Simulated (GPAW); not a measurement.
# Quasiparticle renormalisation factor of cubic BaTiO₃ from a single-pole model of screening

An electron added to or removed from BaTiO₃ polarises the other electrons, and part of its spectral weight passes into satellites. The factor $Z$ is the part left in the quasiparticle peak. It also scales the energy shift in a linearised $GW$ calculation, so an estimate from the valence density and $\varepsilon_\infty$ alone would be useful for judging photoemission spectra and band-edge corrections. The first attempt below contains an error, which is found and corrected further on.

## One pole for each wavenumber

The dynamic part of the screened interaction is given a single excitation energy at each $q$:

$$\varepsilon^{-1}(q,\omega)-1=\frac{\omega_p^2}{\omega^2-\tilde\omega_q^2},\qquad \tilde\omega_q=\frac{\omega_p}{\sqrt{1-1/\varepsilon(q)}} .$$

The numerator gives the free-electron response at high frequency, and the static limit fixes $\tilde\omega_q$. The static screening is modelled by

$$\varepsilon(q)=1+\left[\frac{1}{\varepsilon_\infty-1}+\frac{q^2}{q_{TF}^2}+\left(\frac{T_q}{\hbar\omega_p}\right)^2\right]^{-1},\qquad T_q=\frac{\hbar^2q^2}{2m_0}.$$

The first term holds the insulating limit, the second is Thomas-Fermi screening, and the third makes $\hbar\tilde\omega_q$ approach the free recoil energy $T_q$ at large $q$.

In the correlation self-energy, an intermediate state of energy $\epsilon'$ contributes $v(q)A_q/(\omega-\epsilon'\mp\hbar\tilde\omega_q)$, with $\omega$ now an energy. The upper sign is for empty states, the lower for filled ones, and $A_q$ is the pole strength. Both kinds give a negative slope. At a band edge, $|\epsilon'-\epsilon|$ is replaced by $T_q$ and the sum over states is done by closure. With $v(q)\propto 1/q^2$, the angular integral leaves

$$-\Sigma'=\frac{2}{\pi}\frac{e^2}{4\pi\varepsilon_0}\int_0^\infty\frac{A_q\,dq}{(\hbar\tilde\omega_q+T_q)^2},\qquad Z=\frac{1}{1-\Sigma'} .$$

## Density, plasma energy and screening

| quantity | symbol | value | unit | origin |
| --- | --- | --- | --- | --- |
| volume of the cell | $V$ | 64.29 | Å³ | from the cell |
| valence electrons in the cell: 1 Ba × 2 + 1 Ti × 4 + 3 O × 6 | $N$ | 24 | – | counted from the periodic table |
| origin of the cell | $\text{cell}$ | measured (diffraction) | – | structure |
| k-point mesh of the calculation | $\mathbf{k}$ | 4×4×4 | – | setting of the run |
| electronic dielectric constant with local fields from a separate response run (8×8×8 mesh), mean | $\varepsilon_\infty$ | 6.035 | – | computed [1] |
| Kohn-Sham gap on the mesh | $E_g$ | 1.781 | eV | computed [2] |
| frequency treatment of the reference | $\omega$ | full frequency, Hilbert transform | – | setting of the run |

[1] Computed: GPAW 26.7.0, DFT, PBE, plane-wave PAW (GPAW data sets), scalar-relativistic, linear-response TDDFT, optical limit.

[2] Computed: GPAW 26.7.0, G0W0 on PBE, plane waves, PAW.

Constants: $\hbar^2/2m_0$ = 3.81 eV Å²; $e^2/4\pi\varepsilon_0$ = 14.4 eV Å; $a_B$ = 0.52918 Å.

The cell is that of the cubic phase, and the starting structure came from the Crystallography Open Database. The valence density is

$$n=\frac{N}{V}=\frac{24}{64.29\ \text{Å}^3}=0.3733\ \text{Å}^{-3}.$$

The plasma energy follows:

$$\hbar\omega_p=\sqrt{8\pi n\,\frac{e^2}{4\pi\varepsilon_0}\,\frac{\hbar^2}{2m_0}}=\sqrt{9.382\times14.40\times3.810}\ \text{eV}=22.69\ \text{eV}.$$

The Thomas-Fermi wavenumber is

$$q_{TF}=\sqrt{\frac{4(3\pi^2n)^{1/3}}{\pi a_B}}=\sqrt{\frac{4\times(11.05)^{1/3}}{1.662}}\ \text{Å}^{-1}=2.315\ \text{Å}^{-1}.$$

The integral is done by the midpoint rule with $\Delta q=0.5\ \text{Å}^{-1}$. The last column of the table is

$$F(q)=\frac{(1-1/\varepsilon)\,\hbar\tilde\omega_q}{2(\hbar\tilde\omega_q+T_q)^2}.$$

The constant factor in $A_q$ is settled when the slope is formed.

model screening and integrand at the centres of intervals of 0.5 1/Å (from the model's formulas):

| q (1/Å) | 1/ε | ħω̃ (eV) | recoil (eV) | integrand (1/eV) |
| --- | --- | --- | --- | --- |
| 0.25 | 0.174 | 25.0 | 0.238 | 0.0162 |
| 0.75 | 0.238 | 26.0 | 2.14 | 0.0125 |
| 1.25 | 0.359 | 28.3 | 5.95 | 0.00772 |
| 1.75 | 0.508 | 32.3 | 11.7 | 0.00411 |
| 2.25 | 0.651 | 38.4 | 19.3 | 0.00201 |
| 2.75 | 0.763 | 46.6 | 28.8 | 9.71×10⁻⁴ |
| 3.25 | 0.842 | 57.1 | 40.2 | 4.76×10⁻⁴ |
| 3.75 | 0.894 | 69.7 | 53.6 | 2.43×10⁻⁴ |
| 4.25 | 0.927 | 84.0 | 68.8 | 1.31×10⁻⁴ |

The last column adds up to $\sum F=0.0444\ \text{eV}^{-1}$. The tail beyond the last interval would add less than one per cent.

## The slope, first attempt

Dividing the numerator of the pole form by the pole energy gives the strength $A_q=\hbar\omega_p^2/\tilde\omega_q=(1-1/\varepsilon)\hbar\tilde\omega_q$. The integrand is then $2F$, and the prefactor becomes $4/\pi$:

$$-\Sigma'=\frac{4\times14.40\ \text{eV Å}}{\pi}\times0.0444\ \text{eV}^{-1}\times0.5\ \text{Å}^{-1}=0.407,$$

$$Z=\frac{1}{1+0.407}=0.711 .$$

## A check in the static limit

If all differences $|\epsilon'-\epsilon|$ are small beside $\hbar\tilde\omega_q$, each empty state contributes $-vA_q/\hbar\tilde\omega_q$ and each filled state $+vA_q/\hbar\tilde\omega_q$. This can be written as $-vA_q/\hbar\tilde\omega_q$ for all states plus $2vA_q/\hbar\tilde\omega_q$ for the filled ones.

The first part is the Coulomb hole, the energy of a charge in the polarisation it has itself induced. It must be $-\tfrac12v(1-1/\varepsilon)$, with the half that belongs to any induced polarisation. The strength used above gives twice that. The second part fails too: it must be $v(1-1/\varepsilon)$, so that bare exchange $-v$ becomes screened exchange $-v/\varepsilon$.

The fault lies in reading the strength from an expression that has two poles:

$$\frac{\omega_p^2}{\omega^2-\tilde\omega_q^2}=\frac{\omega_p^2}{2\tilde\omega_q}\left[\frac{1}{\omega-\tilde\omega_q}-\frac{1}{\omega+\tilde\omega_q}\right].$$

Each intermediate state takes up only one of them, so $A_q=\tfrac12(1-1/\varepsilon)\hbar\tilde\omega_q$, and the integrand is $F$ itself.

## The corrected values

$$-\Sigma'=\frac{2\times14.40\ \text{eV Å}}{\pi}\times0.0444\ \text{eV}^{-1}\times0.5\ \text{Å}^{-1}=0.204,$$

$$Z=\frac{1}{1+0.204}=0.831 .$$

The model places the long-wave plasmon satellite below a valence peak by

$$\hbar\tilde\omega_0=\frac{\hbar\omega_p}{\sqrt{1-1/\varepsilon_\infty}}=\frac{22.69\ \text{eV}}{\sqrt{1-1/6.035}}=24.8\ \text{eV}.$$

| quantity | model | reference value | unit | model less reference |
| --- | --- | --- | --- | --- |
| Z, against G₀W₀ at the valence-band top | 0.831 | 0.708 (a) | – | +0.123 (+17.4 %) |
| Z, against the conduction-band bottom | 0.831 | 0.747 (a) | – | +0.0840 (+11.2 %) |
| slope, against the mean of the two edges | 0.204 | 0.375 (a) | – | −0.171 (−46 %) |

(a) Full calculation, as in [2].

## Why the slope is too small

The reference is a computed one, $G_0W_0$ on PBE with full frequency dependence. The model's $Z$ is too high at both edges. The slope shows the failure more plainly: the model finds little more than half of it, and the 1 in the denominator of $Z$ softens the error. The faulty first attempt, with $Z=0.711$, lies much closer to the reference value of 0.708 at the valence-band top, but only by accident: the doubled pole strength happens to make up for slope that the single pole misses. It still violates the static limit, so 0.831 is the model's correct result.

The sign can be shown at small $q$. Let the response consist of several poles $\omega_i$ with static shares $s_i$. The static limit fixes $\sum s_i=1-1/\varepsilon$, the high-frequency limit fixes $\sum s_i\omega_i^2=\omega_p^2$, and the slope is proportional to $\sum s_i/\omega_i$. The mean of $1/\omega_i$ is never less than the inverse of the root-mean-square energy, which is the single pole. Any spread of the excitations therefore increases the slope.

In BaTiO₃ the spread is wide. Transitions from O 2p to Ti 3d states begin near the Kohn-Sham gap of 1.781 eV, far below the pole at 24.8 eV. Matching the reference would take a mean inverse energy about 1.8 times larger, or an effective energy near 14 eV. That these transitions supply most of the missing slope is argued, not shown, since the loss spectrum is not used here.

Other possible causes weigh as follows:

- **Recoil.** Dropping $T_q$ altogether multiplies each row by $(1+T_q/\hbar\tilde\omega_q)^2$ and raises the sum by roughly a third, which is not enough.
- **Dielectric constant.** A change of 10 % in $\varepsilon_\infty$ moves the long-wave slope by only about 3 %.
- **Inhomogeneity.** A homogeneous model cannot tell O 2p from Ti 3d states, but the reference values at the two edges differ by only 0.039, less than either miss. An effect of localisation common to both edges is not tested by this comparison.
- **Semicore electrons.** The full calculation treats shallow ones, such as Ba 5p, as valence. Adding them to the model's density would increase the screening at large $q$, but it would also raise the pole energy at small $q$, where most of the slope arises. The model's slope would fall, so their omission does not explain the miss.

The reference has a bias of its own. Its screening is built on the PBE bands, whose gap the full calculation roughly doubles. The low excitations therefore probably lie too low, which would make the reference $Z$ somewhat too small.

For BaTiO₃ the density and $\varepsilon_\infty$ thus indicate that most of the weight stays in the quasiparticle, but not how much is lost. Used in a linearised correction, the model's $Z$ would overstate the shift of the valence-band top by 17 %.

## Range of validity

**Coupling and energy.** The formula needs a slope well below 1 and energies close to the band edge compared with the lowest strong excitation. Near a satellite the self-energy is no longer linear, and the full spectral function is needed, for instance from a cumulant expansion. Strong local correlation calls for a treatment beyond $GW$.

**Temperature.** Thermal excitation across the gap is negligible in the cubic phase. The lattice is not: BaTiO₃ has a soft polar mode and strongly polar optical phonons, whose coupling to carriers lowers the weight further and needs a polaron calculation.

**Doping.** Free carriers add a plasmon at low energy. A single pole near the valence plasma energy cannot represent it, so it needs a pole of its own.

**Size.** The integral comes mostly from $q$ below about 2 Å⁻¹. Films many cells thick can be treated as bulk; in films of a few cells, surface and two-dimensional screening take over.

Wall times in the study that this comes from, which may hold more runs than are used here (GPAW, PBE, BaTiO3, 5 atoms), on shared hosts:

| run | k-mesh | cutoff | bands | screening cutoff | frequencies | local-field cutoff | hardware | wall time |
| --- | --- | --- | --- | --- | --- | --- | --- | --- |
| states at fixed density | 4×4×4 | 600 eV | 347 | – | – | – | 4 MPI ranks of AMD EPYC 7571 | 84 s |
| G0W0 | 4×4×4 | 600 eV | 337 | 175 eV | full frequency | – | 4 MPI ranks of AMD EPYC 7571 | 24 min |
| SCF | 6×6×6 | 500 eV | – | – | – | – | 1 thread of Arm Neoverse V2 | 16 s |
| states at fixed density | 8×8×8 | 500 eV | – | – | – | – | 1 thread of Arm Neoverse V2 | 44 s |
| dielectric function | 8×8×8 | 500 eV | – | – | – | 60 eV | 1 thread of Arm Neoverse V2 | 11 s |

Each time is that of one step. Some steps read the files of earlier runs, which need not all be listed here.
